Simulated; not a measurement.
**Collinear magnetic orders of KNiF3**

Wanted: the moments of KNiF3 and the energy of each order that was tried.

Program: an electronic-structure code. Level of theory: PBEsol with U = 6 eV on Ni d; plane-wave spin-polarised DFT, collinear, default PAW files, self-consistent single point. Results are calculated unless marked as measured.

Most raw output is cut from this account.

**1. Set-up**

Symmetry: Pm-3m, No. 221, cubic system. The conventional cell has a = 4.008 Å, b = 4.008 Å, c = 4.008 Å, α = 90.00°, β = 90.00°, γ = 90.00°. Nearest to K lie 12 F at 2.83 Å. Ni has 6 F at 2.00 Å nearest. F has 2 Ni at 2.00 Å and 4 K at 2.83 Å nearest. Farther neighbours and most contacts between anions are not listed.

**2. Run 1 (ferro +)**

The density is converged from the given moments; the state reached depends on that start.

All moments start parallel, the simplest order.

Input file input.yaml:

```yaml
crystal:
  lattice:
    - [4.00807153, 0.0, 0.0]
    - [0.0, 4.00807153, 0.0]
    - [0.0, 0.0, 4.00807153]
  atoms:
    - { symbol: K, position: [0.0, 0.0, 0.0] }
    - { symbol: Ni, position: [0.5, 0.5, 0.5], spin: 2.0 }
    - { symbol: F, position: [0.0, 0.5, 0.5] }
    - { symbol: F, position: [0.5, 0.0, 0.5] }
    - { symbol: F, position: [0.5, 0.5, 0.0] }
magnetization:
  spin_polarized: true
kpoints:
  mp_grid: { grid: [8, 8, 8] }
hamiltonian:
  xc: pbesol
  hubbard:
    sites: [{ species: Ni, l: d, u_eff: 6.0 }]
    projectors: ortho-atomic
scf:
  occupations: { method: fermi_dirac, width: 0.05 }
checkpoint:
  write: ground.run
  compress: false
  write_wavefunctions: false
  write_every: 100000
```

Run with:

```console
$ dft run input.yaml --threads 4 --pin off --max-ram 15360MiB --backend cpu --events-out ev --progress --plain --runs-dir out
```

Elapsed: 6.7 s, on 4 threads of Arm Neoverse V2, shared host; peak memory 0.84 GiB; 25 s of CPU time.

Site moment by atom:

| atom | site moment (μB) |
| --- | --- |
| K1 | 0.00 |
| Ni2 | 1.76 |
| F3 | 0.05 |
| F4 | 0.05 |
| F5 | 0.05 |

The run ends ferromagnetic, with moments up to 1.76 μB.

**3. Order 2, typed as antiferro q=(1/2,1/2,1/2) +−**

Wavevectors q are in fractions of the reciprocal vectors of the first cell as typed.

Now an order with opposed moments, at the same cutoff and smearing.

The shells start from the occupation matrices of the lowest run so far, in the hope that the orders share one orbital state.

The cell is doubled to 10 atoms to hold this order.

Input file input.yaml:

```yaml
crystal:
  lattice:
    - [8.01614306, 0.0, 0.0]
    - [4.00807153, 4.00807153, 0.0]
    - [4.00807153, 0.0, 4.00807153]
  atoms:
    - { symbol: K, position: [0.0, 0.0, 0.0] }
    - { symbol: K, position: [0.5, 0.0, 0.0] }
    - { symbol: Ni, position: [0.75, 0.5, 0.5], spin: 2.0 }
    - { symbol: Ni, position: [0.25, 0.5, 0.5], spin: -2.0 }
    - { symbol: F, position: [0.5, 0.5, 0.5] }
    - { symbol: F, position: [0.0, 0.5, 0.5] }
    - { symbol: F, position: [0.0, 0.0, 0.5] }
    - { symbol: F, position: [0.5, 0.0, 0.5] }
    - { symbol: F, position: [0.0, 0.5, 0.0] }
    - { symbol: F, position: [0.5, 0.5, 0.0] }
magnetization:
  spin_polarized: true
kpoints:
  mp_grid: { grid: [4, 8, 8] }
hamiltonian:
  xc: pbesol
  hubbard:
    occupation_matrices:
      a1_more:
        matrix:
          - [0.9976, 0.0, 0.0, 0.0, 0.0]
          - [0.0, 0.998, 0.0, 0.0, 0.0]
          - [0.0, 0.0, 0.998, 0.0, 0.0]
          - [0.0, 0.0, 0.0, 0.9976, 0.0]
          - [0.0, 0.0, 0.0, 0.0, 0.998]
      a1_less:
        matrix:
          - [0.106, 0.0, 0.0, 0.0, 0.0]
          - [0.0, 0.998, 0.0, 0.0, 0.0]
          - [0.0, 0.0, 0.998, 0.0, 0.0]
          - [0.0, 0.0, 0.0, 0.106, 0.0]
          - [0.0, 0.0, 0.0, 0.0, 0.998]
    sites:
      - { site: 2, l: d, u_eff: 6.0, starting_ns: [{ spin: up, occupation_matrix: a1_more }, { spin: down, occupation_matrix: a1_less }] }
      - { site: 3, l: d, u_eff: 6.0, starting_ns: [{ spin: up, occupation_matrix: a1_less }, { spin: down, occupation_matrix: a1_more }] }
    projectors: ortho-atomic
scf:
  occupations: { method: fermi_dirac, width: 0.05 }
  lower_state_search: "off"
checkpoint:
  write: ground.run
  compress: false
  write_wavefunctions: false
  write_every: 100000
```

The job ended after 4.3 s (4 threads; peak memory 0.69 GiB).

Site moment by atom:

| atom | site moment (μB) |
| --- | --- |
| K1 | 0.00 |
| K2 | 0.00 |
| Ni3 | 1.72 |
| Ni4 | -1.72 |
| F5 | 0.00 |
| F6 | 0.00 |
| F7 | 0.00 |
| F8 | 0.00 |
| F9 | 0.00 |
| F10 | 0.00 |

The run ends antiferromagnetic, with moments up to 1.72 μB, 14.2 meV an atom below the first run in free energy.

**4. Start 3: antiferro q=(0,0,1/2) +−**

A self-consistent run from these starting moments shows which magnetic state they lead to.

To compare like with like, the orbital state of the lowest run so far is carried over.

The cell is doubled to 10 atoms to hold this order.

This run holds the same structure in another cell (a 8.016 → 4.008 Å, b 5.668 → 4.008 Å, c 5.668 → 8.016 Å, α 60.0 → 90.0°, β 45.0 → 90.0°, γ 45.0 → 90.0°).

Input file input.yaml:

```yaml
crystal:
  lattice:
    - [4.00807153, 0.0, 0.0]
    - [0.0, 4.00807153, 0.0]
    - [0.0, 0.0, 8.01614306]
  atoms:
    - { symbol: K, position: [0.0, 0.0, 0.0] }
    - { symbol: K, position: [0.0, 0.0, 0.5] }
    - { symbol: Ni, position: [0.5, 0.5, 0.25], spin: 2.0 }
    - { symbol: Ni, position: [0.5, 0.5, 0.75], spin: -2.0 }
    - { symbol: F, position: [0.0, 0.5, 0.25] }
    - { symbol: F, position: [0.0, 0.5, 0.75] }
    - { symbol: F, position: [0.5, 0.0, 0.25] }
    - { symbol: F, position: [0.5, 0.0, 0.75] }
    - { symbol: F, position: [0.5, 0.5, 0.0] }
    - { symbol: F, position: [0.5, 0.5, 0.5] }
magnetization:
  spin_polarized: true
kpoints:
  mp_grid: { grid: [8, 8, 4] }
hamiltonian:
  xc: pbesol
  hubbard:
    occupation_matrices:
      a1_more:
        matrix:
          - [0.9956, 0.0, 0.0, 0.0, 0.0]
          - [0.0, 0.998, 0.0, 0.0, 0.0]
          - [0.0, 0.0, 0.998, 0.0, 0.0]
          - [0.0, 0.0, 0.0, 0.9956, 0.0]
          - [0.0, 0.0, 0.0, 0.0, 0.998]
      a1_less:
        matrix:
          - [0.1201, 0.0, 0.0, 0.0, 0.0]
          - [0.0, 0.998, 0.0, 0.0, 0.0]
          - [0.0, 0.0, 0.998, 0.0, 0.0]
          - [0.0, 0.0, 0.0, 0.1201, 0.0]
          - [0.0, 0.0, 0.0, 0.0, 0.998]
    sites:
      - { site: 2, l: d, u_eff: 6.0, starting_ns: [{ spin: up, occupation_matrix: a1_more }, { spin: down, occupation_matrix: a1_less }] }
      - { site: 3, l: d, u_eff: 6.0, starting_ns: [{ spin: up, occupation_matrix: a1_less }, { spin: down, occupation_matrix: a1_more }] }
    projectors: ortho-atomic
scf:
  occupations: { method: fermi_dirac, width: 0.05 }
  lower_state_search: "off"
checkpoint:
  write: ground.run
  compress: false
  write_wavefunctions: false
  write_every: 100000
```

The job ended after 12 s (4 threads; peak memory 0.85 GiB).

Site moment by atom:

| atom | site moment (μB) |
| --- | --- |
| K1 | 0.00 |
| K2 | 0.00 |
| Ni3 | 1.75 |
| Ni4 | -1.75 |
| F5 | 0.05 |
| F6 | -0.05 |
| F7 | 0.05 |
| F8 | -0.05 |
| F9 | 0.00 |
| F10 | 0.00 |

The run ends antiferromagnetic, with moments up to 1.75 μB, 5.13 meV an atom below the first run in free energy.

**5. Start 4: antiferro q=(0,1/2,1/2) +−**

To compare like with like, the orbital state of the lowest run so far is carried over.

The cell is doubled to 10 atoms to hold this order.

This run holds the same structure in another cell (b 4.008 → 8.016 Å, c 8.016 → 5.668 Å, α 90.0 → 45.0°).

input.yaml, the sections that differ from step 4:

```yaml
crystal:
  lattice:
    - [4.00807153, 0.0, 0.0]
    - [0.0, 8.01614306, 0.0]
    - [0.0, 4.00807153, 4.00807153]
  atoms:
    - { symbol: K, position: [0.0, 0.0, 0.0] }
    - { symbol: K, position: [0.0, 0.5, 0.0] }
    - { symbol: Ni, position: [0.5, 0.0, 0.5], spin: 2.0 }
    - { symbol: Ni, position: [0.5, 0.5, 0.5], spin: -2.0 }
    - { symbol: F, position: [0.0, 0.0, 0.5] }
    - { symbol: F, position: [0.0, 0.5, 0.5] }
    - { symbol: F, position: [0.5, 0.75, 0.5] }
    - { symbol: F, position: [0.5, 0.25, 0.5] }
    - { symbol: F, position: [0.5, 0.25, 0.0] }
    - { symbol: F, position: [0.5, 0.75, 0.0] }
kpoints:
  mp_grid: { grid: [8, 4, 8] }
# magnetization, hamiltonian, scf, checkpoint: as in step 4
```

Elapsed: 8.8 s, on 4 threads; peak memory 0.85 GiB; 34 s of CPU time.

The run ends antiferromagnetic, with moments up to 1.73 μB, 9.82 meV an atom below the first run in free energy.

**6. Start 5: ferro +**

The same order again, its shells started from the orbital state of the lowest run.

Input file input.yaml:

```yaml
crystal:
  lattice:
    - [4.00807153, 0.0, 0.0]
    - [0.0, 4.00807153, 0.0]
    - [0.0, 0.0, 4.00807153]
  atoms:
    - { symbol: K, position: [0.0, 0.0, 0.0] }
    - { symbol: Ni, position: [0.5, 0.5, 0.5], spin: 2.0 }
    - { symbol: F, position: [0.0, 0.5, 0.5] }
    - { symbol: F, position: [0.5, 0.0, 0.5] }
    - { symbol: F, position: [0.5, 0.5, 0.0] }
magnetization:
  spin_polarized: true
kpoints:
  mp_grid: { grid: [8, 8, 8] }
hamiltonian:
  xc: pbesol
  hubbard:
    occupation_matrices:
      a1_more:
        matrix:
          - [0.9956, 0.0, 0.0, 0.0, 0.0]
          - [0.0, 0.998, 0.0, 0.0, 0.0]
          - [0.0, 0.0, 0.998, 0.0, 0.0]
          - [0.0, 0.0, 0.0, 0.9956, 0.0]
          - [0.0, 0.0, 0.0, 0.0, 0.998]
      a1_less:
        matrix:
          - [0.1201, 0.0, 0.0, 0.0, 0.0]
          - [0.0, 0.998, 0.0, 0.0, 0.0]
          - [0.0, 0.0, 0.998, 0.0, 0.0]
          - [0.0, 0.0, 0.0, 0.1201, 0.0]
          - [0.0, 0.0, 0.0, 0.0, 0.998]
    sites:
      - { site: 1, l: d, u_eff: 6.0, starting_ns: [{ spin: up, occupation_matrix: a1_more }, { spin: down, occupation_matrix: a1_less }] }
    projectors: ortho-atomic
scf:
  occupations: { method: fermi_dirac, width: 0.05 }
  lower_state_search: "off"
checkpoint:
  write: ground.run
  compress: false
  write_wavefunctions: false
  write_every: 100000
```

Run time: 3.9 s. Hardware: 4 threads; peak memory 0.42 GiB; 14 s of CPU time.

The run ends ferromagnetic, with moments up to 1.76 μB.

It ends on the same state as the earlier run of this order.

**7. The states side by side**

Lowest of the starts tried; no proof of the ground state. Ranking, by row:

| typed order | final state | order kept | energy over the lowest (meV an atom) | energy (meV a magnetic atom) | largest moment (μB) | net moment (μB a cell) | atoms |
| --- | --- | --- | --- | --- | --- | --- | --- |
| antiferro q=(1/2,1/2,1/2) +- | antiferromagnetic | yes | 0 | 0 | 1.723 | 0 | 10 |
| antiferro q=(0,1/2,1/2) +- | antiferromagnetic | yes | 4.379 | 21.89 | 1.735 | 0 | 10 |
| antiferro q=(0,0,1/2) +- | antiferromagnetic | yes | 9.074 | 45.37 | 1.747 | 0 | 10 |
| ferro + | ferromagnetic | yes | 14.2 | 71 | 1.76 | 2 | 5 |

**8. Check by the couplings**

Couplings from a run on the lowest state (constrained moments), for some of the shells:

| pair | distance (Å) | mean J (meV) | range within the shell (meV) |
| --- | --- | --- | --- |
| Ni–Ni | 4.01 | -5.73 | 0 |
| Ni–Ni | 5.67 | -0.0969 | 0 |
| Ni–Ni | 6.94 | -0.00274 | 0 |
| Ni–Ni | 8.02 | 0.0641 | 0 |
| Ni–Ni | 8.96 | 9.9e-4 | 0 |

With E = −Σ J e·e over ordered pairs, summed pair by pair out to 9.82 Å, the orders cost (meV a magnetic atom):

| typed order | self-consistent | from the couplings |
| --- | --- | --- |
| antiferro q=(1/2,1/2,1/2) +- | 0.0 | 0.0 |
| antiferro q=(0,1/2,1/2) +- | 21.9 | 21.4 |
| antiferro q=(0,0,1/2) +- | 45.4 | 44.2 |
| ferro + | 71.0 | 68.7 |

**9. Results**

```json
{
  "lowest state found": "antiferromagnetic (typed antiferro q=(1/2,1/2,1/2) +−)",
  "largest site moment in that state": "1.72 μB",
  "net moment a cell in that state": "0 μB",
  "next state": "antiferromagnetic, 21.9 meV a magnetic atom higher"
}
```

Of the runs that finished, the antiferromagnetic state from the start «antiferro q=(1/2,1/2,1/2) +−» lies lowest, with moments up to 1.72 μB, 22 meV a magnetic atom below the next, another antiferromagnetic state. The moments on Ni change by no more than 3 % between the orders, so they keep their size. The couplings rank the orders as the self-consistent runs do; the largest miss is 2.26 meV, on an order at 71.0 meV.

Caveats: Only the starts of this study were tried, which is no proof of the ground state: further patterns and wavevectors are not in the ranking. The cell is a computed entry of a database, at its computed volume; whether it is the phase that this substance takes at low temperature was not checked, so the results belong to this structure alone. The program's own search for lower states was off in the run that this rests on.

[Logs and program files are shortened in this print: banners, set-up blocks, solver, clock and traceback lines can be left out without a mark of their own.]

[Logs are printed without paths, hosts, clocks, repeated set-up lines and the standing remarks that a program may print on its own settings, such as how far it seeks lower states.]

[Hosts, paths, dates, database ids (printed as entryN), source tags and the programs' standing remarks are cut or masked in the printed files.]

[Where a cell is said to come from a database of computed structures, the database is the Materials Project.]
